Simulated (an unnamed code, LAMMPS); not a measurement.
## Neighbourhoods of single atoms in liquid aqueous FeCl2 at 298 K (168 atoms)

Density of this cell: 1.10 g/cm³. The cell holds 168 atoms: 55 O, 110 H, 1 Fe and 2 Cl. Its edges and angles: a = 11.886 Å, b = 11.886 Å, c = 11.886 Å, α = 90.0°, β = 90.0°, γ = 90.0°. 55 H2O, 1 Fe2+, 2 Cl- placed at random, at 1.1 g/cm³; overlaps pushed apart, then 10 ps at 398 K with divalent ions of Li, Roberts, Chakravorty and Merz (J. Chem. Theory Comput. 9, 2733 (2013)); Joung-Cheatham ions (J. Phys. Chem. B 112, 9020 (2008)); SPC/E water (Berendsen, Grigera and Straatsma, J. Phys. Chem. 91, 6269 (1987)). Snapshot after 20 ps at 298 K and fixed volume.

Computed with the unnamed code: Kohn-Sham DFT, PBE, PAW (set soft_2), plane waves; cutoff 420 eV, Γ point, gaussian smearing of 0.05 eV, spin polarised, started with a moment on one atom, ending at 4.0 μB in the cell. Geometry: the geometry as built.

The whole cell was solved; only parts of it are printed.

The surroundings of O1, which bears the longest force, nearest first, numbered as they follow in the input and with coordinates relative to it.

```csv
atom,x,y,z,distance (Å),bonds,Löwdin charge (e),moment (μB),Fx,Fy,Fz (eV/Å)
O1,0.00,0.00,0.00,0.00,3,-0.68,0.02,1.95,1.11,-0.76
H2,-0.07,0.73,-0.68,1.00,1,0.42,0.00,0.28,-0.27,0.71
H3,0.94,-0.06,0.33,1.00,1,0.39,0.01,-0.89,0.08,-0.25
Fe166,-1.82,-0.78,-0.01,1.99,6,1.26,3.31,-0.80,0.32,0.84
O67,-2.43,1.17,0.53,2.75,3,-0.69,0.02,-0.59,0.70,0.43
O145,-1.42,-1.47,1.92,2.80,3,-0.70,0.02,0.28,-0.27,1.01
O115,-2.11,-0.28,-1.94,2.88,3,-0.70,0.02,-0.17,0.22,-1.34
O37,-1.16,-2.60,-0.68,2.93,3,-0.72,0.01,0.27,-1.43,-0.51
H146,-0.58,-1.95,2.18,2.98,1,0.39,0.00,-0.73,0.38,0.00
H68,-2.46,1.85,-0.20,3.08,1,0.39,0.00,0.24,-0.45,0.76
H39,-0.28,-2.92,-1.02,3.10,1,0.38,0.00,-0.47,0.35,0.16
O154,-1.20,2.58,-1.42,3.18,2,-0.72,0.00,-0.09,0.15,-0.06
H116,-1.75,-0.89,-2.65,3.30,1,0.39,0.00,-0.17,0.73,0.37
H147,-1.75,-0.93,2.70,3.35,1,0.39,0.00,0.50,-0.07,-0.30
H143,1.64,-1.60,2.52,3.40,1,0.35,0.00,0.07,-0.82,0.25
Cl167,2.94,-0.26,1.70,3.41,0,-0.51,0.00,-0.40,0.22,0.06
H69,-2.87,1.53,1.35,3.52,1,0.39,0.00,0.18,-0.28,-1.05
H117,-2.64,0.45,-2.37,3.58,1,0.39,0.00,0.19,-0.36,0.42
H128,3.46,1.27,0.26,3.69,1,0.37,0.00,0.86,0.64,0.08
H35,3.31,-1.65,0.14,3.70,1,0.37,0.00,0.70,0.28,-0.48
H27,1.59,1.42,3.08,3.75,1,0.38,0.00,-0.84,0.59,0.49
H155,-1.12,2.65,-2.42,3.75,1,0.38,0.00,-0.10,0.62,0.70
```

The column of bonds counts only the pairs H-O within 1.21 Å, O-Fe within 2.52 Å; other neighbours, such as metal atoms beside each other in a compound, aren't counted, and periodic images can show an atom twice.

A closer look about Fe166, the only Fe atom: 22 atoms, nearest first, numbered in the order of the input, with positions taken from that point.

```csv
atom,x,y,z,distance (Å),bonds,Löwdin charge (e),moment (μB),Fx,Fy,Fz (eV/Å)
Fe166,0.00,0.00,0.00,0.00,6,1.26,3.31,-0.80,0.32,0.84
O1,1.82,0.78,0.01,1.99,3,-0.68,0.02,1.95,1.11,-0.76
O49,-1.88,-0.64,0.24,2.00,3,-0.72,0.02,-0.54,0.47,-0.78
O115,-0.29,0.50,-1.93,2.02,3,-0.70,0.02,-0.17,0.22,-1.34
O37,0.66,-1.82,-0.67,2.05,3,-0.72,0.01,0.27,-1.43,-0.51
O145,0.41,-0.68,1.93,2.09,3,-0.70,0.02,0.28,-0.27,1.01
O67,-0.61,1.95,0.54,2.11,3,-0.69,0.02,-0.59,0.70,0.43
H2,1.75,1.52,-0.67,2.41,1,0.42,0.00,0.28,-0.27,0.71
H116,0.07,-0.10,-2.64,2.64,1,0.39,0.00,-0.17,0.73,0.37
H38,-0.05,-2.49,-0.91,2.65,1,0.38,0.00,0.51,0.63,0.07
H51,-2.69,-0.19,-0.14,2.70,1,0.39,0.00,0.57,-0.30,0.41
H50,-2.16,-1.46,0.73,2.71,1,0.39,0.00,-0.55,0.35,-0.20
H147,0.08,-0.14,2.71,2.71,1,0.39,0.00,0.50,-0.07,-0.30
H68,-0.63,2.64,-0.19,2.72,1,0.39,0.00,0.24,-0.45,0.76
H146,1.25,-1.16,2.19,2.78,1,0.39,0.00,-0.73,0.38,0.00
H117,-0.82,1.23,-2.36,2.79,1,0.39,0.00,0.19,-0.36,0.42
H39,1.55,-2.13,-1.01,2.82,1,0.38,0.00,-0.47,0.35,0.16
H3,2.77,0.73,0.34,2.88,1,0.39,0.01,-0.89,0.08,-0.25
H69,-1.05,2.32,1.36,2.88,1,0.39,0.00,0.18,-0.28,-1.05
O154,0.63,3.37,-1.41,3.70,2,-0.72,0.00,-0.09,0.15,-0.06
H53,-3.46,1.24,-1.74,4.07,1,0.39,0.00,-0.45,0.40,0.45
O130,-0.28,1.28,3.92,4.14,2,-0.74,0.00,0.28,-0.42,0.40
```

The column of bonds counts only the pairs H-O within 1.21 Å, O-Fe within 2.52 Å; other neighbours, such as metal atoms beside each other in a compound, aren't counted, and periodic images can show an atom twice.

The surroundings of O88, picked at random, nearest first, numbered as they follow in the input and with coordinates relative to it.

```csv
atom,x,y,z,distance (Å),bonds,Löwdin charge (e),moment (μB),Fx,Fy,Fz (eV/Å)
O88,0.00,0.00,0.00,0.00,2,-0.69,0.00,0.06,-0.10,0.81
H89,-0.11,0.07,0.99,1.00,1,0.39,0.00,-0.50,-0.40,-1.17
H90,-0.86,-0.30,-0.41,1.00,1,0.38,0.00,0.63,0.53,0.78
H81,1.09,1.40,0.20,1.78,1,0.39,0.00,0.21,0.57,-0.13
O79,1.80,2.06,0.46,2.77,2,-0.67,0.00,-0.70,0.50,-0.03
H111,-2.27,1.09,1.22,2.80,1,0.38,0.00,0.54,0.35,0.89
H141,1.91,-1.58,1.69,3.00,1,0.41,0.00,0.46,-1.22,-0.14
H120,1.19,-2.85,-0.14,3.09,1,0.39,0.00,-0.18,-0.02,-0.69
Cl167,-2.99,-0.06,-0.82,3.10,0,-0.51,0.00,-0.40,0.22,0.06
O109,-1.88,1.26,2.12,3.10,2,-0.68,0.00,0.05,0.22,-0.67
H51,1.44,-0.76,-2.67,3.12,1,0.39,0.00,0.57,-0.30,0.41
H80,1.38,2.96,0.58,3.32,1,0.39,0.00,0.47,-0.97,-0.34
H110,-1.40,2.14,2.11,3.32,1,0.40,0.00,-0.38,-0.56,-0.06
H54,-0.55,0.85,-3.20,3.35,1,0.39,0.00,0.22,0.12,-0.46
H50,1.96,-2.04,-1.80,3.36,1,0.39,0.00,-0.55,0.35,-0.20
O118,1.03,-3.00,-1.12,3.37,2,-0.64,0.00,-0.83,-0.46,1.08
O163,-0.05,-0.75,3.34,3.42,2,-0.66,0.00,-0.89,-0.12,0.08
O49,2.24,-1.22,-2.30,3.43,3,-0.72,0.02,-0.54,0.47,-0.78
H119,0.07,-3.25,-1.26,3.48,1,0.38,0.00,0.47,0.05,0.38
H131,3.04,1.28,1.23,3.52,1,0.38,0.00,0.54,-0.20,0.31
H164,-1.04,-0.62,3.35,3.56,1,0.39,0.00,1.43,-0.56,0.10
O139,2.09,-2.53,1.41,3.57,2,-0.67,0.00,-0.11,0.46,0.71
H129,-1.38,2.67,-2.06,3.64,1,0.40,0.00,-0.89,-0.40,-0.05
H128,-2.48,1.48,-2.26,3.66,1,0.37,0.00,0.86,0.64,0.08
O52,0.02,0.18,-3.68,3.68,2,-0.72,0.00,0.36,-0.67,-0.09
H69,3.08,1.74,-1.17,3.73,1,0.39,0.00,0.18,-0.28,-1.05
O127,-1.76,2.02,-2.71,3.81,2,-0.67,0.00,0.04,-0.08,-0.05
H35,-2.62,-1.44,-2.38,3.82,1,0.37,0.00,0.70,0.28,-0.48
H66,0.28,0.80,3.80,3.90,1,0.38,0.00,0.88,-0.10,-0.02
H36,-1.41,-1.36,-3.47,3.99,1,0.41,0.00,-0.81,-0.06,0.44
O130,3.84,0.71,1.39,4.15,2,-0.74,0.00,0.28,-0.42,0.40
H147,4.20,-0.72,0.18,4.27,1,0.39,0.00,0.50,-0.07,-0.30
O67,3.52,1.37,-1.99,4.27,3,-0.69,0.02,-0.59,0.70,0.43
O34,-2.21,-1.89,-3.17,4.30,2,-0.68,0.00,0.17,-0.15,-0.02
```

The column of bonds counts only the pairs H-O within 1.21 Å, O-Fe within 2.52 Å; other neighbours, such as metal atoms beside each other in a compound, aren't counted, and periodic images can show an atom twice.

Neighbours are counted within 1.21 Å (H-O), 2.52 Å (O-Fe).

Length of the force by element and coordination:

```csv
element,coordination,atoms,mean length of the force (eV/Å),spread,least,most
Cl,all,2,0.379,0.0792,0.300,0.458
Fe,all,1,1.20,0,1.20,1.20
H,all,110,0.907,0.263,0.317,1.56
O,all,55,0.768,0.420,0.0829,2.37
O,2,49,0.691,0.339,0.0829,1.46
O,3,6,1.40,0.471,1.01,2.37
```

Löwdin charges by element and coordination (they lack the spilled electrons, 0.029 e an atom on average):

```csv
element,coordination,atoms,mean charge (e),spread,least,most
Cl,all,2,-0.518,0.0113,-0.529,-0.507
Fe,all,1,1.26,0,1.26,1.26
H,all,110,0.387,0.0116,0.355,0.425
O,all,55,-0.69,0.024,-0.743,-0.639
O,2,49,-0.689,0.0248,-0.743,-0.639
O,3,6,-0.701,0.0123,-0.717,-0.683
```

In the spin-polarised runs the search for a state of lower energy was switched off. The force components of 0.53 eV/Å r.m.s. hold both thermal displacement and the mismatch between the potential that made the cell and DFT, above all in bond lengths inside molecules. The network of contacts between molecules at the start is that of the classical potential that made the cell, and needn't be the one that DFT or experiment would give. The run was spin polarised, started with a moment on one atom, ending at 4.0 μB in the cell; that starting order needn't be the real material's, and it bears on forces, charges and levels. The functional has no dispersion term, which matters for the binding between molecules or layers. The density was typed from a rule of thumb and may lie off the real one at this temperature. Without a Hubbard term or exact exchange, open shells on Fe are likely too delocalised. Only the Γ point is sampled, in a cell whose shortest periodic width is 12 Å. The Löwdin charges lack the electrons that the projection spills, 0.029 e an atom on average.

Run time: 3.4 min on 8 threads of Arm Neoverse V2, shared host (unnamed code, SCF and DOS, PBE, spin-polarised, FeH110Cl2O55, 168 atoms, k-mesh 1×1×1, cutoff 420 eV).

[Logs are printed without paths, hosts, clocks, repeated set-up lines and the standing remarks that a program may print on its own settings, such as how far it seeks lower states.]

[Hosts, paths, dates, database ids (printed as entryN), source tags and the programs' standing remarks are cut or masked in the printed files.]
